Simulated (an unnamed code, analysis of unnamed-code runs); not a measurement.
# V_H in MgH2 (P4_2/mnm): configuration coordinates and capture (+1/0), part 2 of 2

How strongly does a change of charge at V_H couple to the lattice of MgH2 (P4_2/mnm)? We take a cell of 72 host atoms with 1 H taken out, with the states relaxed beforehand.

unnamed code; plane-wave PAW DFT, PBEsol; two charge states of a defect supercell on the line between their minima, with what follows for optical transitions and capture.

So far. Step 3 (Points between and beyond the minima): On a common scale the upper curve is charge +1 with an electron at the conduction bottom, so its minimum is set 0.97 eV (gap less level) over that of charge 0. Step 4 (Configuration-coordinate diagram): ΔQ = 2.546 amu½ Å, ΔR = 0.665 Å, so the mode's mass is 14.7 amu. Point groups read at 0.1 Å tolerance: mm2 (lower state), mm2 (upper state).

### 6. Orbitals for the electron–phonon coupling

Level of this step: plane-wave DFT on norm-conserving files, PBEsol; tight single point of a defect supercell with an export of orbitals (unnamed code).

The coupling needs overlaps of orbitals at neighbouring structures, which the program takes from norm-conserving runs with a tight threshold. They are made at the minimum of charge 0, the less charged state, and at four steps along the line, two short and two twice as long. The cutoff is set under the files' recommended 1143 eV to save time; its effect on the coupling is not tested here.

The input cc1.nc0/input.yaml has the atoms of cc1.q0_M1.l0/input.yaml; these sections differ:

```yaml
crystal:
  symmetry: { detect: false }
basis:
  xc_grid: 2
  ecutwfc: 820
hamiltonian:
  xc: pbesol
  pseudopotentials: { kind: nc }
scf:
  occupations: { method: fermi_dirac, width: 0.01 }
  max_iter: 120
  lower_state_search: "off"
  n_extra_bands: 63
  convergence: { dr2_threshold: "1.0e-12 eV" }
output:
  orbitals: { bands: [v30, c30], seedname: "../cc1.nc0" }
  eigenstates: { localisation: true }
checkpoint:
  write: "../cc1.nc0.run"
  compress: false
  write_wavefunctions: true
  write_every: 100000
```

Left out against it: crystal.host.

Command:

```
$ dft run input.yaml --threads 4 --pin off --max-ram 7536MiB --backend cpu --events-out ev --progress --plain --runs-dir out
```

Numbers of over 12 decimals in the logs are rounded to 6 here.

Output:

```text
[...]
Warning: basis.ecutwfc = 820 eV is below the records' recommended 1142.878222 eV, and the density's cutoff is lower with it unless basis.ecutrho_ratio is high enough to keep the records' density cutoff: compare with a run at a higher cutoff
Warning: the band count 207 (scf.n_extra_bands) hosts the net moment |M| = 1.0000 μB (N_el = 287) but caps the reachable moment at 2·n_bands − N_el = 127.0000 μB, below the 215 bands that the automatic rule leaves for it — a moment growing past the seed, or [...]
[...]
Crystal: 71 atoms, lattice volume = 723.489 Å³
Basis set: ecut = 820 eV, 38635 PW (Γ), exchange–correlation on 180×180×180 points (8 copies of the dense FFT grid, shifted against one another)
Bands: 207, of which v1, the nominal top of the filled ones, is band 144 counted from 1 (143 counted from 0)
Symmetry: 1 space group operations
k-points: 1
[...]
Starting moments: Σ|m| = 1 μB on 71 of 71 sites
[...]
SCF iter   1: F=—  HF=-39481.403675 eV  |F-HF|=—  |Δ(HF+E_count)|=         —  Δρ=4.58e-2 (↑4.57e-2 ↓4.58e-2)  dr2=4.57e1  dr2_m=4.82e-2  M=1.000 μB ∫|m|=1.024 μB  β_m=0.30  ethr=3.10e-3  ⟨swp⟩=6.0  Hψ=1674  notcnv=0  defer=52
[...]
SCF iter  12: F=-39464.512797 eV  HF=-39464.512797 eV  |F-HF|=2.18e-11  |Δ(HF+E_count)|=  7.28e-12  Δρ=1.25e-9 (↑1.25e-9 ↓1.25e-9)  dr2=2.30e-14  dr2_m=2.40e-15  M=1.000 μB ∫|m|=1.054 μB  ethr=1.00e-12  ⟨swp⟩=3.0  Hψ=838  notcnv=0
Converged-ψ floor refinement (derivative, response, wavefunction or occupation consumer): ⟨swp⟩=8.0  Hψ=1494  notcnv=0
SCF 1 converged in 12 iterations: F = -39464.512797 eV  dr2 = 2.30e-14
SCF converged after 12 iterations
[...]
Magnetization: 1.0000 μB (144.0000 up, 143.0000 down)
Absolute magnetization: 1.0537 μB (∫|ρ↑−ρ↓|)
[...]
Per-site moments (μB) at R_I (Å): [(0.000897802, 0.795334), (0.000462753, 0.794507), (0.00196606, 0.797394), [... 68 left out ...]
Free energy (F): -39464.512797 eV
[...]
Internal energy: -39464.512797 eV  (E = F + TS)
E sigma→0 (E₀):  -39464.512797 eV
Fermi energy:    4.762450 (↑ 5.292786, ↓ 3.429914) eV
[...]
--- Band table (eV) ---
[...]
```

Elapsed: 16 s, on 4 threads of Intel Xeon Platinum 8488C (Sapphire Rapids), shared host; peak memory 2.2 GiB.

Levels next to the filling edge (bands from 0):

| spin | band | energy (eV) | occupation | spread over (atoms) |
| --- | --- | --- | --- | --- |
| down | 137 | 1.530 | 1.00 | 17.6 |
| down | 138 | 1.533 | 1.00 | 17.9 |
| down | 139 | 1.535 | 1.00 | 17.4 |
| down | 140 | 1.535 | 1.00 | 18.1 |
| down | 141 | 1.537 | 1.00 | 17.2 |
| down | 142 | 1.538 | 1.00 | 17.5 |
| down | 143 | 5.306 | 0.00 | 16.7 |
| down | 144 | 6.405 | 0.00 | 58.5 |
| down | 145 | 6.938 | 0.00 | 52.8 |
| down | 146 | 6.955 | 0.00 | 39.0 |
| down | 147 | 6.958 | 0.00 | 40.0 |
| up | 138 | 1.516 | 1.00 | 17.4 |
| up | 139 | 1.519 | 1.00 | 18.5 |
| up | 140 | 1.523 | 1.00 | 17.5 |
| up | 141 | 1.524 | 1.00 | 19.6 |
| up | 142 | 1.530 | 1.00 | 17.5 |
| up | 143 | 4.219 | 1.00 | 12.1 |
| up | 144 | 6.367 | 0.00 | 58.9 |
| up | 145 | 6.927 | 0.00 | 53.7 |
| up | 146 | 6.944 | 0.00 | 46.0 |
| up | 147 | 6.946 | 0.00 | 39.8 |
| up | 148 | 6.947 | 0.00 | 47.9 |

The displaced runs:

| Q (amu½ Å) | outcome | energy less the first (meV) | time |
| --- | --- | --- | --- |
| -0.2550 | converged | 7.35 | 18 s |
| -0.1275 | converged | 1.74 | 15 s |
| 0.1275 | converged | 2.02 | 17 s |
| 0.2550 | converged | 7.69 | 16 s |

### 7. The coupling

The slope of the matrix element between the defect level and the band-edge states, along the line, is the coupling that drives capture.

cc1.yaml

```yaml
reference: cc1.nc0.orbitals
displaced: [cc1.nc1.orbitals, cc1.nc2.orbitals, cc1.nc3.orbitals, cc1.nc4.orbitals]
states: [v8, c8]
```

Command:

```
$ dft overlap-orbitals cc1.yaml
```

Output:

```text
5 exports of 60 bands, 1 k-points, 2 spin channels
  cc1.nc1.orbitals: displacement 0.0666 Å, of one atom 0.0300 Å at most, of the centre of mass 0.0000 Å (removed); Q -0.25497 amu^1/2 Å
[...]
electron–phonon couplings W at the reference, in eV/(amu^1/2 Å), by a polynomial of degree 3 in Q (geometries fitted: 4); the fit error is an estimate, the difference from a quadratic fit; collinearity error 1.9e-8
spin up, k-point 0 (0.0000, 0.0000, 0.0000)
  state  energy (eV)  occupation  completeness       dE/dQ
  v8          1.5119      1.0000      0.999915    -0.05446
  v7          1.5144      1.0000      0.999967     0.00573
  v6          1.5160      1.0000      0.999948    -0.02133
  v5          1.5186      1.0000      0.999892    -0.05418
  v4          1.5226      1.0000      0.999982    -0.01294
  v3          1.5238      1.0000      0.999983    -0.00103
  v2          1.5300      1.0000      0.999982    -0.00772
  v1          4.2186      1.0000      0.999346     0.53362
  c1          6.3670      0.0000      0.999918    -0.00017
  c2          6.9267      0.0000      0.999968    -0.02054
[...]
v1 c8                 2.8030    0.066046      0.065519    0.000077                     0.252832             0.023374
[...]
c7 c8                 0.0690    0.050003      0.050020    0.000022                     0.191417             0.724740
[...]
v8 v6                 0.0041    0.018333      0.018334    0.000007                     0.070183             4.424494
[...]
largest fit error between levels: 0.000077 eV/(amu^1/2 Å)
spin down, k-point 0 (0.0000, 0.0000, 0.0000)
  state  energy (eV)  occupation  completeness       dE/dQ
[...]
v4          1.5353      1.0000      0.999894    -0.04694
  v3          1.5370      1.0000      0.999981    -0.00380
  v2          1.5379      1.0000      0.999978    -0.00461
  v1          5.3063      0.0000      0.999403     0.44397
[...]
c5          6.9608      0.0000      0.999927    -0.00338
  c6          6.9905      0.0000      0.999857    -0.01580
  c7          7.0005      0.0000      0.999829    -0.03536
  c8          7.0636      0.0000      0.999850     0.00570
[...]
largest fit error between levels: 0.000044 eV/(amu^1/2 Å)
written to cc1.orbital_overlaps
```

Wall time 0.42 s (4 threads).

W = d⟨defect|H|band⟩/dQ in eV amu⁻½ Å⁻¹, root mean square over the states named: the first spread-out states under and over the defect level, with partners within 0.06 eV, five at most; they need not be the host's band edges:

| carrier | spin | defect level | edge states | \|W\| | \|W\| with the projectors' correction | fit error | slope of the defect level (same unit) |
| --- | --- | --- | --- | --- | --- | --- | --- |
| hole | up | v1 | v2 v3 v4 v5 v6 | 0.00476 | 0.00349 | 4.1e-6 | 0.534 |
| electron | up | v1 | c1 | 5.4e-5 | 5.4e-5 | 4.8e-7 | 0.534 |

The largest couplings of the defect level to single states of the window: c8 (+2.80 eV) 0.066, c2 (+2.71 eV) 0.015, c7 (+2.73 eV) 0.012, v5 (-2.70 eV) 0.0078, c4 (+2.73 eV) 0.0019.

### 8. Masses of the carriers

A charged centre draws or repels the carrier, by a factor that depends on its mass.

masses/input.yaml

```yaml
crystal:
  lattice:
    - [4.4771851529, 0.0, 0.0]
    - [0.0, 4.4771851529, 0.0]
    - [0.0, 0.0, 3.0077406997]
  atoms:
    - { symbol: Mg, position: [0.5, 0.5, 0.5] }
    - { symbol: Mg, position: [0.0, 0.0, 0.0] }
    - { symbol: H, position: [0.6955437503, 0.6955437503, 0.0] }
    - { symbol: H, position: [0.8044562497, 0.1955437503, 0.5] }
    - { symbol: H, position: [0.3044562497, 0.3044562497, 0.0] }
    - { symbol: H, position: [0.1955437503, 0.8044562497, 0.5] }
basis:
  ecutwfc: 420
  xc_grid: 2
hamiltonian:
  xc: pbesol
kpoints:
  mp_grid: { grid: [6, 6, 9] }
scf:
  occupations: { method: fixed }
  n_extra_bands: 6
  self_checks: high
output:
  eigenstates:
    kpoints:
      - [0.153646, 0.15625, -0.067708]
      - [0.17502298, 0.15625, -0.067708]
      - [0.13226902, 0.15625, -0.067708]
      - [0.153646, 0.17762698, -0.067708]
      - [0.153646, 0.13487302, -0.067708]
      - [0.153646, 0.15625, -0.0533471]
      - [0.153646, 0.15625, -0.0820689]
      - [0.398438, 0.398438, -0.5]
      - [0.41981498, 0.398438, -0.5]
      - [0.37706102, 0.398438, -0.5]
      - [0.398438, 0.41981498, -0.5]
      - [0.398438, 0.37706102, -0.5]
      - [0.398438, 0.398438, -0.4856391]
      - [0.398438, 0.398438, -0.5143609]
checkpoint:
  read: "../edges.run"
```

Command:

```
$ dft run input.yaml --threads 4 --pin off --max-ram 7536MiB --backend cpu --events-out ev --progress --plain --runs-dir out
```

Output:

```text
[...]
Crystal: 6 atoms, lattice volume = 60.291 Å³
Basis set: ecut = 420 eV, 1187 PW (Γ), exchange–correlation on 60×60×48 points (8 copies of the dense FFT grid, shifted against one another)
Bands: 18, of which v1, the nominal top of the filled ones, is band 12 counted from 1 (11 counted from 0)
Symmetry: 16 space group operations
[...]
k-points: 50 of 324
[...]
SCF 1 converged in 2 iterations: F = -3887.787055 eV  dr2 = 1.12e-11
[...]
NSCF: frozen V_eff on 14 k-points
SCF converged after 2 iterations
Free energy (F): -3887.787055 eV
[...]
Internal energy: -3887.787055 eV  (E = F + TS)
E sigma→0 (E₀):  -3887.787055 eV
Fermi energy:    1.995358 eV
[...]
--- Band table (eV; the first three rows and the last of 50) ---
[...]
[... further k-points left out ...]
```

Run time: 0.5 s. Hardware: 4 threads; peak memory 0.4 GiB; 1.4 s of CPU time.

Second differences of the edge levels at 0.03 Å⁻¹, averaged as inverse masses over directions and degenerate bands, give 0.47 mₑ for electrons and 0.95 mₑ for holes (no spin–orbit coupling). They enter the Sommerfeld factor and the thermal velocity alone.

### 9. Capture of an electron, charge +1 to 0

The curves, the energy released (gap less level) and the coupling give the rate of capture by emission of many phonons. The lines are broadened by 0.8 of the final state's quantum from a parabola through all points (the command fits its own curves, starred points included); the degeneracy counts equivalent final structures from the two point groups; the ions beyond the cell enter as one more mode, at the host's longitudinal optical energy from its linear-response run.

cc1.electron.yaml

```yaml
curves:
  runs:
    initial: [cc1.qp1.lm0.4.run, cc1.qp1.l0.run, cc1.qp1.l0.5.run, cc1.qp1.l1.run, cc1.qp1.l1.4.run]
    final: [cc1.q0_M1.lm0.4.run, cc1.q0_M1.l0.run, cc1.q0_M1.l0.5.run, cc1.q0_M1.l1.run, cc1.q0_M1.l1.4.run]
    polar_host:
      electronic_epsilon: 4.18
      static_epsilon: 10.63
      phonon_energy: "134.9 meV"
energy_released: "0.967 eV"
coupling: 5.37e-05
coupling_at: final
degeneracy: 1
carrier:
  effective_mass: 0.473
  charge_ratio: -1
  epsilon: 10.63
temperatures: [150, 300, 350, 500, 600, 700]
broadening: "21.8 meV"
```

Command:

```
$ dft capture-carriers cc1.electron.yaml
```

Output:

```text
initial          Q = 2.5414 u^1/2 Å, phonon energy 0.03026 eV, fitted to 0.00362 eV r.m.s.
final            Q = -0.0040 u^1/2 Å, phonon energy 0.02682 eV, fitted to 0.01652 eV r.m.s.
crossing         Q = 3.5290 u^1/2 Å, 0.1068 eV over the initial minimum
off the line     0.0000 u^1/2 Å at the most
beyond the cell  phonon energy 0.13490 eV, Huang–Rhys factor 2.4486, in the rates and not in the crossing
volume           723.49 Å^3
   T (K)   rate (1/s)   Sommerfeld   C (cm^3/s)     σ (cm^2)
   150.0     2.7081e8     1.4884e1   2.9161e-12   2.4285e-19
   300.0     2.6511e8     1.0532e1   2.0201e-12   1.1895e-19
   350.0     2.6206e8     9.7547e0   1.8494e-12   1.0083e-19
   500.0     2.5028e8     8.1748e0   1.4803e-12   6.7520e-20
   600.0     2.4134e8     7.4730e0   1.3049e-12   5.4332e-20
   700.0     2.3234e8     6.9297e0   1.1648e-12   4.4905e-20
note: cc1.q0_M1.l0.run: stability_check_not_made
```

Run time: 0.29 s. Hardware: 4 threads.

The fitted parabolas miss points or take in starred ones, and a rate that needs many phonons depends steeply on them.

### 10. Capture of a hole, charge 0 to +1

The curves, the energy released (the level) and the coupling give the rate of capture by emission of many phonons. The lines are broadened by 0.8 of the final state's quantum from a parabola through all points (the command fits its own curves, starred points included); the degeneracy counts equivalent final structures from the two point groups; the ions beyond the cell enter as one more mode, at the host's longitudinal optical energy from its linear-response run.

cc1.hole.yaml

```yaml
curves:
  runs:
    initial: [cc1.q0_M1.lm0.4.run, cc1.q0_M1.l0.run, cc1.q0_M1.l0.5.run, cc1.q0_M1.l1.run, cc1.q0_M1.l1.4.run]
    final: [cc1.qp1.lm0.4.run, cc1.qp1.l0.run, cc1.qp1.l0.5.run, cc1.qp1.l1.run, cc1.qp1.l1.4.run]
    polar_host:
      electronic_epsilon: 4.18
      static_epsilon: 10.63
      phonon_energy: "134.9 meV"
energy_released: "2.506 eV"
coupling: 0.00349
coupling_at: initial
degeneracy: 1
carrier:
  effective_mass: 0.954
  charge_ratio: 0
  epsilon: 10.63
temperatures: [200, 250, 300, 350, 500, 700]
broadening: "24.1 meV"
```

Command:

```
$ dft capture-carriers cc1.hole.yaml
```

Output:

```text
initial          Q = 2.5495 u^1/2 Å, phonon energy 0.02682 eV, fitted to 0.01652 eV r.m.s.
final            Q = 0.0041 u^1/2 Å, phonon energy 0.03026 eV, fitted to 0.00362 eV r.m.s.
crossing         Q = 5.4232 u^1/2 Å, 0.7104 eV over the initial minimum, past the computed points
off the line     0.0000 u^1/2 Å at the most
[...]
volume           723.49 Å^3
   T (K)   rate (1/s)   Sommerfeld   C (cm^3/s)     σ (cm^2)
   200.0     1.1208e7     1.0000e0   8.1087e-15   8.3053e-22
   250.0     2.0845e7     1.0000e0   1.5081e-14   1.3816e-21
   300.0     3.7801e7     1.0000e0   2.7349e-14   2.2871e-21
   350.0     6.6139e7     1.0000e0   4.7851e-14   3.7048e-21
   500.0     2.7850e8     1.0000e0   2.0149e-13   1.3052e-20
   700.0     1.1302e9     1.0000e0   8.1768e-13   4.4766e-20
note: cc1.q0_M1.l0.run: stability_check_not_made
```

The job ended after 0.35 s (4 threads).

The same call with one choice changed, at 300 K:

| change | C (cm³/s) | ratio to the first |
| --- | --- | --- |
| none | 2.73e-14 | 1 |
| no polar mode of the host | 1.64e-19 | 6.0e-6 |
| 2.906 eV released, off the level's value on purpose (wrong on purpose) | 5.57e-16 | 0.020 |
| a broadening of 0.1 phonon quanta (wrong on purpose) | 2.71e-14 | 0.99 |

The fitted parabolas miss points or take in starred ones, and a rate that needs many phonons depends steeply on them.

### 11. Results

```json
{"level (plus 1/0) above the valence top": "2.51 eV", "ΔQ": "2.55 amu½ Å", "relaxation energy of charge plus 1": "0.70 eV", "relaxation energy of charge 0": "0.60 eV", "effective phonon of charge 0": "27 meV", "Huang–Rhys factor of charge 0": "22.2", "vertical level, plus 1 to 0": "3.41 eV above the valence top", "vertical level, 0 to plus 1": "1.50 eV above the valence top", "coupling to the filled band states v2 v3 v4 v5 v6": "0.0035 eV amu⁻½ Å⁻¹", "coupling to the empty band states c1": "5.4e-5 eV amu⁻½ Å⁻¹"}
```

**Reading.** A change of charge +1/0 moves the atoms by ΔQ = 2.55 amu½ Å and the cell's lattice takes up 0.70 eV (charge +1) and 0.60 eV (charge 0). From the lower to the upper state's minimum the largest moves are 0.26 to 0.30 Å, by 3 Mg atoms, 1.9 to 2.0 Å from the defect's centre. From the cell's curves alone, an electron falling from the conduction bottom emits at 0.36 eV, and lifting it back takes 1.66 eV. For 0 to +1, the corrected one-particle levels (2.26 and 0.94 eV) miss the vertical level from total energies (1.50 eV) by up to 0.75 eV; PBEsol's curvature in the occupation and the error of the finite-size corrections both go into that miss. With the corrections the emission is 0.07 eV, not 0.36: the difference comes from what the ions beyond the cell would take up later and the corrections and alignments at the two structures. Along this line the defect level barely couples to the empty band states taken, so the printed electron coefficient (2.0e-12 cm³/s at 300 K) isn't taken as a result: other states of the band, or modes off this line, can couple more. Along this line the defect level barely couples to the filled band states taken, so the printed hole coefficient (2.7e-14 cm³/s at 300 K) isn't taken as a result: other states of the band, or modes off this line, can couple more. The band states that the cell holds at the zone centre lie 1.36 eV farther apart than the gap, either because an edge doesn't fold onto this point or because the defect and the small cell push them apart; a coupling or rate may be that of a state off the edge. One coordinate stands for all modes. Where the curves cross high up or not at all, a rate falls steeply with the energy released, so the functional's gap error can move it by orders of magnitude. Ions beyond the cell can't answer the change of charge, so relaxation energies and S on the line, which come from uncorrected cell energies, are too small in ionic hosts, in small cells by a factor that can pass two. The runs told in this session's steps took 2.2 min of wall time together, on 4 threads. Keep in mind: sampling at the zone centre alone can move energies of charged and open-shell states by tenths of an eV or more in cells of this size; the images are only 9.0 Å apart; PBEsol makes the gap too small and tends to spread out bound carriers.

[Logs are printed without paths, hosts, clocks, repeated set-up lines and the standing remarks that a program may print on its own settings, such as how far it seeks lower states.]

[Hosts, paths, dates, database ids (printed as entryN), source tags and the programs' standing remarks are cut or masked in the printed files.]

[For some hosts the program warned that the k-mesh of the response run may be too coarse for force constants and the static dielectric constant; such warnings are not shown here.]
